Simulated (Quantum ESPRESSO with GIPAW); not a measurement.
# MgF2: NMR parameters from first principles

Aim: the magnetic shielding of every site in MgF2.

Main program and level: Quantum ESPRESSO with GIPAW 8.0dev (patched build); DFT, PBEsol, plane-wave PAW (pslibrary 1.0.0 recipes), scalar-relativistic, GIPAW; a patched development version of the program.

### 1. The structure

The structure is monoclinic, space group C2/m (No. 12). Conventional cell: a = 10.459 Å, b = 3.939 Å, c = 6.764 Å, α = 90.00°, β = 128.86°, γ = 90.00°. Nearest to Mg lie 5 F at 1.88 to 2.01 Å. Nearest to F lie 2 Mg at 1.88 Å. F has 3 Mg at 2.00 to 2.01 Å nearest. Nearest to F lie 2 Mg at 1.89 Å. Farther neighbours and most contacts between anions are not listed.

The cell is a computed entry of the Materials Project; it need not be the form that is stable at ambient conditions.

This structure had its atoms relaxed beforehand (DFT, PBEsol, plane-wave PAW (pslibrary 1.0.0 recipes), Quantum ESPRESSO with GIPAW), starting from the database entry, since shieldings follow bond lengths closely.

### 2. Ground state

GIPAW is a response on top of the ground state, so the wavefunctions come first. Their errors pass straight into the induced current, hence the tight threshold. No empty states are asked for: the response is solved without them. The mesh has a spacing of 0.36 Å⁻¹ at most. The PAW files were made with ld1.x from the pslibrary 1.0.0 recipes, with GIPAW reconstruction switched on (the recipe of F slightly mended, as the packaged one fails to give a sound file).

The input, scf.in:

```
&control
  calculation = 'scf'
  prefix = 'x'
  outdir = './tmp/'
  pseudo_dir = './'
/
&system
  ibrav = 0
  nat = 6
  ntyp = 2
  ecutwfc = 65
  ecutrho = 390
  nbnd = 24
/
&electrons
  conv_thr = 1.0d-10
  mixing_beta = 0.7
  electron_maxstep = 100
/
ATOMIC_SPECIES
  Mg 24.305 Mg.pbesol-spnl-kjpaw_psl.1.0.0-gipaw.UPF
  F 18.998 F.pbesol-n-kjpaw_psl.1.0.0-gipaw.UPF
CELL_PARAMETERS angstrom
  5.22932400 -1.96944400 0.00000000
  5.22932400 1.96944400 0.00000000
  -4.24342900 0.00000000 5.26690200
ATOMIC_POSITIONS crystal
  Mg 0.10223541 0.10223541 0.84948476
  Mg 0.89776459 0.89776459 0.15051524
  F 0.00000000 0.00000000 0.00000000
  F 0.34713697 0.34713697 0.10048944
  F 0.00000000 0.00000000 0.50000000
  F 0.65286303 0.65286303 0.89951056
K_POINTS automatic
  5 5 4 0 0 0
```

Started as:

```bash
$ mpirun -np 4 pw.x -nk 4 -in scf.in > scf.out
```

Output:

```text
using ibrav=0 with symmetry is DISCOURAGED, use correct ibrav instead

     bravais-lattice index     =            0
     lattice parameter (alat)  =      10.5596  a.u.
     unit-cell volume          =     732.1010 (a.u.)^3
     number of atoms/cell      =            6
     number of atomic types    =            2
     number of electrons       =        48.00
     number of Kohn-Sham states=           24
     kinetic-energy cutoff     =      65.0000  Ry
     charge density cutoff     =     390.0000  Ry
     scf convergence threshold =      1.0E-10
     mixing beta               =       0.7000
     number of iterations used =            8  plain     mixing
     Exchange-correlation= SLA-PW-PSX-PSC
                           (   1   4  10   8   0   0   0)
[...]
Mg               10.00    24.30500     Mg( 1.00)
     F                 7.00    18.99800     F ( 1.00)

      4 Sym. Ops., with inversion, found
[...]
number of k points=    33
[...]
Dense  grid:    95273 G-vectors     FFT dimensions: (  72,  72,  81)

     Smooth grid:    51805 G-vectors     FFT dimensions: (  60,  60,  72)

     Check: negative core charge=   -0.000013

     Initial potential from superposition of free atoms

     starting charge      47.9982, renormalised to      48.0000
     Starting wfcs are   26 randomized atomic wfcs

     Self-consistent Calculation

     iteration #  1     ecut=    65.00 Ry     beta= 0.70
     Davidson diagonalization with overlap
     ethr =  1.00E-02,  avg # of iterations =  2.0

     total energy              =    -516.56263961 Ry
     estimated scf accuracy    <       0.86117283 Ry

     iteration #  2     ecut=    65.00 Ry     beta= 0.70
     Davidson diagonalization with overlap
     ethr =  1.79E-03,  avg # of iterations =  4.0

     total energy              =    -516.82104596 Ry
     estimated scf accuracy    <       0.83943672 Ry

     iteration #  3     ecut=    65.00 Ry     beta= 0.70
     Davidson diagonalization with overlap
     ethr =  1.75E-03,  avg # of iterations =  2.0

     total energy              =    -516.97514972 Ry
     estimated scf accuracy    <       0.00543762 Ry

[...]
total energy              =    -516.97964275 Ry
[...]
iteration # 10     ecut=    65.00 Ry     beta= 0.70
     Davidson diagonalization with overlap
     ethr =  4.61E-11,  avg # of iterations =  3.5

     total energy              =    -516.97964276 Ry
     estimated scf accuracy    <          2.1E-09 Ry

     iteration # 11     ecut=    65.00 Ry     beta= 0.70
     Davidson diagonalization with overlap
     ethr =  4.39E-12,  avg # of iterations =  2.6

     End of self-consistent calculation
     [one-electron energies left out]

!    total energy              =    -516.97964276 Ry
     total all-electron energy =     -1597.260444 Ry
     estimated scf accuracy    <          5.1E-11 Ry

     The total energy is the sum of the following terms:
     one-electron contribution =    -453.29254915 Ry
     hartree contribution      =     237.04707353 Ry
     xc contribution           =     -72.74379693 Ry
     ewald contribution        =    -156.42191109 Ry
     one-center paw contrib.   =     -71.56845912 Ry

     convergence has been achieved in  11 iterations
[...]
JOB DONE.
```

Wall time 37 s (4 MPI ranks of Arm Neoverse V2, shared host); peak memory 0.71 GiB.

It converged in 11 cycles to an estimated accuracy of 5e-11 Ry, on 33 irreducible k-points.

### 3. Magnetic response

A uniform field breaks periodicity, so gipaw.x applies it as a wave of small q and takes the limit. It solves for the first-order states, builds the induced current and gets the field at each nucleus by Biot–Savart; the PAW spheres add what the smooth waves miss near the nuclei. pawproj makes the reconstruction use the PAW data sets' own projectors.

The input, nmr.in:

```
&inputgipaw
  job = 'nmr'
  prefix = 'x'
  tmp_dir = './tmp/'
  restart_mode = 'from_scratch'
  verbosity = 'low'
  q_gipaw = 0.01
  spline_ps = .true.
  conv_threshold = 1.0d-11
  use_nmr_macroscopic_shape = .false.
  pawproj(1) = .true.
  pawproj(2) = .true.
/
```

Started as:

```bash
$ mpirun -np 4 gipaw.x -in nmr.in > nmr.out
```

Output:

```text
[banner, memory and clock lines left out]
[a note of our patched build left out]

     Parallelizing q-star over 1 images

     IMPORTANT: XC functional enforced from input :
     Exchange-correlation= PBESOL
                           (   1   4  10   8   0   0   0)
     Any further DFT definition will be discarded
     Please, verify this is what you really want

     Check: negative core charge=   -0.000013
[...]
alpha_pv=    140.9522 eV

     spline_ps is .false., expect some extrapolation errors

     q-space interpolation up to    78.00 Rydberg

     GIPAW job: nmr
     NMR macroscopic correction: no
[...]
Computing the magnetic susceptibility     isolve=0    ethr=  0.1000E-10
     Starting from scratch
     k-point #    1 of    33      pool #  1    cpu time:       0.5
[...]
End of magnetic susceptibility calculation

     f-sum rule (1st term):
           -35.2770         -0.0000         -0.0036
             0.0000        -35.2747         -0.0000
            -0.0037          0.0000        -35.2762

     f-sum rule (2nd term):
            -1.7026         -0.0000          0.0037
            -0.0000         -1.7049         -0.0000
             0.0037         -0.0000         -1.7034

     f-sum rule (should be   -36.9759):
           -36.9796         -0.0000          0.0000
             0.0000        -36.9796         -0.0000
             0.0000          0.0000        -36.9796

[... susceptibilities left out ...]
     Contributions to the NMR chemical shifts: -------------------------------

     Macroscopic shape contribution in ppm:                    0.00
             0.0000          0.0000          0.0000
             0.0000          0.0000          0.0000
             0.0000          0.0000          0.0000

     Core contribution in ppm:

     Atom  1  Mg  pos: ( -0.453746 -0.000000  0.800687)  core sigma:         412.20
     Atom  2  Mg  pos: (  1.566011  0.000000  0.141869)  core sigma:         412.20
     Atom  3  F   pos: (  0.000000  0.000000  0.000000)  core sigma:         305.83
     Atom  4  F   pos: (  0.573412  0.000000  0.094717)  core sigma:         305.83
     Atom  5  F   pos: ( -0.379699  0.000000  0.471278)  core sigma:         305.83
     Atom  6  F   pos: (  0.538854  0.000000  0.847839)  core sigma:         305.83

     Bare contribution in ppm:

     Atom  1  Mg  pos: ( -0.453746 -0.000000  0.800687)  bare sigma:          98.63
[...]
Atom  2  Mg  pos: (  1.566011  0.000000  0.141869)  bare sigma:          98.63
[...]
Atom  3  F   pos: (  0.000000  0.000000  0.000000)  bare sigma:         111.59
[...]
Atom  4  F   pos: (  0.573412  0.000000  0.094717)  bare sigma:         106.01
[...]
Atom  5  F   pos: ( -0.379699  0.000000  0.471278)  bare sigma:         111.89
[...]
Atom  6  F   pos: (  0.538854  0.000000  0.847839)  bare sigma:         106.01
[...]
Diamagnetic contribution in ppm:

     Atom  1  Mg  pos: ( -0.453746 -0.000000  0.800687)  dia sigma:         168.95
[...]
Atom  2  Mg  pos: (  1.566011  0.000000  0.141869)  dia sigma:         168.95
[...]
Atom  3  F   pos: (  0.000000  0.000000  0.000000)  dia sigma:          43.50
[...]
Atom  4  F   pos: (  0.573412  0.000000  0.094717)  dia sigma:          43.45
[...]
Atom  5  F   pos: ( -0.379699  0.000000  0.471278)  dia sigma:          43.49
[...]
Atom  6  F   pos: (  0.538854  0.000000  0.847839)  dia sigma:          43.45
[...]
Paramagnetic contribution in ppm:

     Atom  1  Mg  pos: ( -0.453746 -0.000000  0.800687)  para sigma:         248.41
[...]
Atom  2  Mg  pos: (  1.566011  0.000000  0.141869)  para sigma:         248.41
[...]
Atom  3  F   pos: (  0.000000  0.000000  0.000000)  para sigma:         240.54
[...]
Atom  4  F   pos: (  0.573412  0.000000  0.094717)  para sigma:         214.27
[...]
Atom  5  F   pos: ( -0.379699  0.000000  0.471278)  para sigma:         242.10
[...]
Atom  6  F   pos: (  0.538854  0.000000  0.847839)  para sigma:         214.27
[...]
Paramagnetic US occ-occ contribution in ppm:

     Atom  1  Mg  pos: ( -0.453746 -0.000000  0.800687)  para_oo sigma:          -2.19
[...]
Atom  2  Mg  pos: (  1.566011  0.000000  0.141869)  para_oo sigma:          -2.19
[...]
Atom  3  F   pos: (  0.000000  0.000000  0.000000)  para_oo sigma:          -2.86
[...]
Atom  4  F   pos: (  0.573412  0.000000  0.094717)  para_oo sigma:          -2.67
[...]
Atom  5  F   pos: ( -0.379699  0.000000  0.471278)  para_oo sigma:          -2.84
[...]
Atom  6  F   pos: (  0.538854  0.000000  0.847839)  para_oo sigma:          -2.67
[...]
Paramagnetic US L_R Q_R contribution in ppm:

     Atom  1  Mg  pos: ( -0.453746 -0.000000  0.800687)  para_lq sigma:        -366.74
[...]
Atom  2  Mg  pos: (  1.566011  0.000000  0.141869)  para_lq sigma:        -366.74
[...]
Atom  3  F   pos: (  0.000000  0.000000  0.000000)  para_lq sigma:        -302.89
[...]
Atom  4  F   pos: (  0.573412  0.000000  0.094717)  para_lq sigma:        -302.06
[...]
Atom  5  F   pos: ( -0.379699  0.000000  0.471278)  para_lq sigma:        -303.11
[...]
Atom  6  F   pos: (  0.538854  0.000000  0.847839)  para_lq sigma:        -302.06
[...]
Total NMR chemical shifts in ppm: ---------------------------------------
     (adopting the Simpson convention for anisotropy and asymmetry)-----------

     Atom  1  Mg  pos: ( -0.453746 -0.000000  0.800687)  Total sigma:         559.25
           563.8568         -0.0000        -13.3498
            -0.0000        542.7705         -0.0000
           -13.3205         -0.0000        571.1320

     Mg      1    anisotropy:     33.10    eta:    0.4941
[...]
Atom  2  Mg  pos: (  1.566011  0.000000  0.141869)  Total sigma:         559.25
[... its tensor is left out ...]
     Atom  3  F   pos: (  0.000000  0.000000  0.000000)  Total sigma:         395.72
           433.8633          0.0000        -24.1709
            -0.0000        374.6885         -0.0000
           -22.5193          0.0000        378.5979

     F       3    anisotropy:     70.03    eta:    0.0992
[...]
Atom  4  F   pos: (  0.573412  0.000000  0.094717)  Total sigma:         364.82
           353.1258         -0.0000         12.4532
             0.0000        390.4898          0.0000
            12.4472         -0.0000        350.8589

     F       4    anisotropy:     38.50    eta:    0.9742
[...]
Atom  5  F   pos: ( -0.379699  0.000000  0.471278)  Total sigma:         397.36
           373.1576          0.0000        -10.0423
            -0.0000        376.5161          0.0000
           -11.1599          0.0000        442.4112

     F       5    anisotropy:     69.95    eta:    0.1060
[...]
Atom  6  F   pos: (  0.538854  0.000000  0.847839)  Total sigma:         364.82
[... its tensor is left out ...]
```

Elapsed: 15 min, on 4 MPI ranks; peak memory 0.55 GiB.

The f-sum rule is met to 0.0037 of 37.0 (0.01 %). Converged shieldings require that this miss be small, but a small miss does not prove them.

From the symmetric part of each tensor, with principal values σ11 ≤ σ22 ≤ σ33: σ_iso is their mean, the span is σ33 − σ11 and the skew 3(σ_iso − σ22)/span. (gipaw.x prints an anisotropy in another convention.)

```
site  atom no.  atoms in cell  σ_iso (ppm)  span (ppm)  skew
  Mg         1              2        559.3        38.5  0.43
F(1)         3              1        395.7        72.3  0.87
F(2)         4              2        364.8        51.0  0.02
F(3)         5              1        397.4        72.4  0.86
```

The macroscopic shape term is switched off. For a spherical sample the valence susceptibility of this run would add about 5 ppm to every site, a rough estimate, since the susceptibility converges slowly and lacks part of the PAW terms. Differences within the crystal don't depend on it, but shieldings of different compounds can't be compared to better than a few ppm without it.

In this run the largest span is that of F(3) (site symmetry 2/m), with principal values 371.6, 376.5 and 444.0 ppm.

25Mg also has a quadrupolar coupling here. It is not given: on PAW files the efg job of this gipaw.x leaves out the augmentation charge of neighbouring atoms and can miss by tens of per cent.

### 4. NMR parameters by site

A shielding is counted from the bare nucleus and a shift from a reference compound, with the opposite sign. A fitted line does better than one reference, as its slope takes up part of the functional's error.

Shifts follow from reference lines fitted to measured solids with this functional and these files. 19F: δ = (91.3 − σ) / 1.246, zero at CFCl3, fitted to 13 measured values, from BaF2, BaLiF3, CdF2, InF3, K3YF6, KF, LiF, NaF and YF3 and others, with a scatter of 7.0 ppm r.m.s. (this compound left out) (CaF2 and ScF3 fall off this line, as semilocal functionals put their cations' empty d or f shells too low, and are left out), on σ without the shape term. Kinds of site that fitted badly were split off after the misses were seen, so the scatter is that of the points kept.

Covalently bonded atoms count as neighbours within 1.18 times the sum of their radii. Otherwise a cation's neighbours lie within 1.2 times its shortest bond (1.3 for large cations, each anion's radius taken off where they differ), and an anion's are the cations that count it.

```csv
site,atom no.,atoms in cell,surroundings,bonds (Å),δ_iso (ppm)
Mg,1,2,MgF5,1.88 to 2.01,-
F(1),3,1,bound to Mg2,1.883,-244.4
F(2),4,2,bound to Mg3,2.00 to 2.01,-219.6
F(3),5,1,bound to Mg2,1.887,-245.7
```

By surroundings the F shifts are 2-coordinate: -245.7 to -244.4; 3-coordinate: -219.6 ppm.

Simulated spectrum: 19F MAS at 100 kHz, 9.4 T (376.7 MHz), lines broadened by 2 ppm; rigid lattice, with dipolar and J couplings left out. Its lines over 1.5 % of the strongest:

```
δ (ppm)  area
 -219.6  1.00
 -244.4  0.50
 -245.7  0.50
```

At this broadening the 3 sites give 2 resolved isotropic lines.

### 5. Outcome

```json
{
  "19F shift": "-219.6, -244.4, -245.7 ppm",
  "25Mg shielding without shape term": "559.3 ppm"
}
```

In words: 19F has 3 sites, in the ratio 2:1:1: F(2) (bound to Mg3) at a shift of -219.6, F(1) (bound to Mg2) at a shift of -244.4 and F(3) (bound to Mg2) at a shift of -245.7 ppm. The closest two lie 1.3 ppm apart, less than the scatter of the reference line; errors within one crystal cancel in part, but their order is not certain. No sound run at another cutoff or mesh is at hand, so convergence rests on the f-sum rule and on experience with these files. This build of gipaw.x prints that it is not audited and that its numbers are no references by themselves. It also reports spline_ps as false although the input sets it; why was not traced. 1 further run of this session failed or came with warnings and is not shown (1 cut off at the time limit).

[Banner, clock, file and message-heading lines were taken out of the pw.x and gipaw.x logs.]

[Logs are printed without paths, hosts, clocks, repeated set-up lines and the standing remarks that a program may print on its own settings, such as how far it seeks lower states.]

[Hosts, paths, dates, database ids (printed as entryN), source tags and the programs' standing remarks are cut or masked in the printed files.]

[Where no reference line passes its bar on scatter, no shift is given, so a measured shift of this compound may stand uncompared.]
